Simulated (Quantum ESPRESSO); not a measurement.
Computed Cu K edges (Quantum ESPRESSO XSpectra, LDA, excited-electron core hole (neutral cell), supercells with 5.4 to 6.0 Å between holes, Lorentzian half width 0.78 eV up to 4 eV, rising linearly to 1.75 eV at 25 eV (folded afterwards from narrower runs)) of these absorbers are given in random order:
A. CuS2 (C2): 2 S at 2.24 Å and 2 S at 2.31 Å (distorted tetrahedral, site symmetry 2)
B. CuS (Fm-3m): 6 S at 2.44 Å (octahedral, site symmetry m-3m)

Energy from 8965.3 eV of photon energy (total-energy differences, less 29.8 eV, the free-atom term for the hole's spin); mean of 1 over the first 20 eV. In the free atom LDA prices this hole about 18 eV below PBE, which is itself good to a few eV.

```csv
E (eV),spectrum 1,spectrum 2
-2.0,0.07,0.08
-1.4,0.08,0.09
-0.8,0.10,0.11
-0.2,0.13,0.15
0.4,0.16,0.20
1.0,0.18,0.24
1.6,0.20,0.31
2.2,0.27,0.40
2.8,0.36,0.45
3.4,0.50,0.51
4.0,0.69,0.61
4.6,0.89,0.76
5.2,1.05,0.90
5.8,1.18,1.08
6.4,1.28,1.23
7.0,1.35,1.29
7.6,1.33,1.27
8.2,1.23,1.19
8.8,1.17,1.14
9.4,1.09,1.14
10.0,1.01,1.17
10.6,0.97,1.19
11.2,0.97,1.19
11.8,1.02,1.19
12.4,1.13,1.20
13.0,1.26,1.20
13.6,1.34,1.20
14.2,1.33,1.20
14.8,1.30,1.18
15.4,1.29,1.17
16.0,1.32,1.17
16.6,1.35,1.17
17.2,1.36,1.18
17.8,1.28,1.19
18.4,1.19,1.20
19.0,1.11,1.21
19.6,1.06,1.22
20.2,1.02,1.24
20.8,1.00,1.27
21.4,1.01,1.29
22.0,1.06,1.31
22.6,1.11,1.30
23.2,1.16,1.30
23.8,1.19,1.29
24.4,1.21,1.28
25.0,1.22,1.28
25.6,1.22,1.28
26.2,1.22,1.28
26.8,1.23,1.28
27.4,1.25,1.28
28.0,1.26,1.27
28.6,1.25,1.26
29.2,1.21,1.24
29.8,1.15,1.21
30.4,1.06,1.20
31.0,0.96,1.20
31.6,0.89,1.20
```

Question: Which spectrum belongs to which crystal?

Spectrum 1 is B (rising edge 8969.1 eV, maxima 7.2 eV (1.36) and 17.0 eV (1.36) above its zero). Spectrum 2 is A (rising edge 8969.3 eV, maxima 7.0 eV (1.29) and 22.0 eV (1.31) above its zero). After the best relative shift (up to 4 eV allowed) the shapes differ by 12 % r.m.s. (of the curve's own r.m.s. level). Between 0 and 30 eV on the axis shown, they part most near 21.2 eV, where CuS2 (C2) is higher by 0.3. The rising edges span 0.3 eV, lowest for CuS (Fm-3m).

 Lifetime broadening is put in by hand, and intensities beyond about 20 eV depend on it. An odd electron count makes a spin-paired run metallic (right for a metal, not for a magnetic or distorted insulator) in CuS2 (C2) and CuS (Fm-3m). All cells keep the holes under 6.5 Å apart, so shapes are probably not fully converged. The structures are entries of the Materials Project (computed), used as given.

Wall times in the study that this comes from, which may hold more runs than are used here (LDA), on shared hosts:

| program | run | formula | atoms | k-mesh | cutoff | core hole | hardware | wall time |
| --- | --- | --- | --- | --- | --- | --- | --- | --- |
| Quantum ESPRESSO's pw.x | SCF | CuS | 2 | 9×9×9 | 61 Ry | – | 4 MPI ranks of AMD EPYC 7R13 (Zen 3) | 3.8 s |
| Quantum ESPRESSO's pw.x | SCF | CuS | 12 | 5×5×5 | 61 Ry | – | 4 MPI ranks of AMD EPYC 7R13 (Zen 3) | 1.7 min |
| Quantum ESPRESSO's ld1.x | pseudopotential | CuS | 12 | – | – | XCH | 1 thread of AMD EPYC 7R13 (Zen 3) | 0.88 s |
| Quantum ESPRESSO's pw.x | SCF | CuS | 12 | 5×5×5 | 61 Ry | XCH | 4 MPI ranks of AMD EPYC 7R13 (Zen 3) | 1.8 min |
| Quantum ESPRESSO's xspectra.x | absorption spectrum | CuS | 12 | 4×5×5 | 61 Ry | XCH | 4 MPI ranks of AMD EPYC 7R13 (Zen 3) | 3.5 min |
| Quantum ESPRESSO's pw.x | SCF | CuS2 | 3 | 8×8×6 | 61 Ry | – | 4 MPI ranks of AMD EPYC 9R45 (Zen 5) | 13 s |
| Quantum ESPRESSO's pw.x | SCF | CuS2 | 9 | 6×6×6 | 61 Ry | – | 4 MPI ranks of AMD EPYC 9R45 (Zen 5) | 78 s |
| Quantum ESPRESSO's ld1.x | pseudopotential | CuS2 | 9 | – | – | XCH | 1 thread of AMD EPYC 9R45 (Zen 5) | 0.81 s |
| Quantum ESPRESSO's pw.x | SCF | CuS2 | 9 | 6×6×6 | 61 Ry | XCH | 4 MPI ranks of AMD EPYC 9R45 (Zen 5) | 81 s |
| Quantum ESPRESSO's xspectra.x | absorption spectrum | CuS2 | 9 | 5×5×5 | 61 Ry | XCH | 4 MPI ranks of AMD EPYC 9R45 (Zen 5) | 4.5 min |
| Quantum ESPRESSO's pw.x | SCF | CuS2 | 9 | 4×4×4 | 61 Ry | – | 4 MPI ranks of AMD EPYC 9R45 (Zen 5) | 30 s |

Each time is that of one step. Some steps read the files of earlier runs, which need not all be listed here.

[Logs are printed without paths, hosts, clocks, repeated set-up lines and the standing remarks that a program may print on its own settings, such as how far it seeks lower states.]

[Hosts, paths, dates, database ids (printed as entryN), source tags and the programs' standing remarks are cut or masked in the printed files.]

[This study's Quantum ESPRESSO runs used version 7.5.]
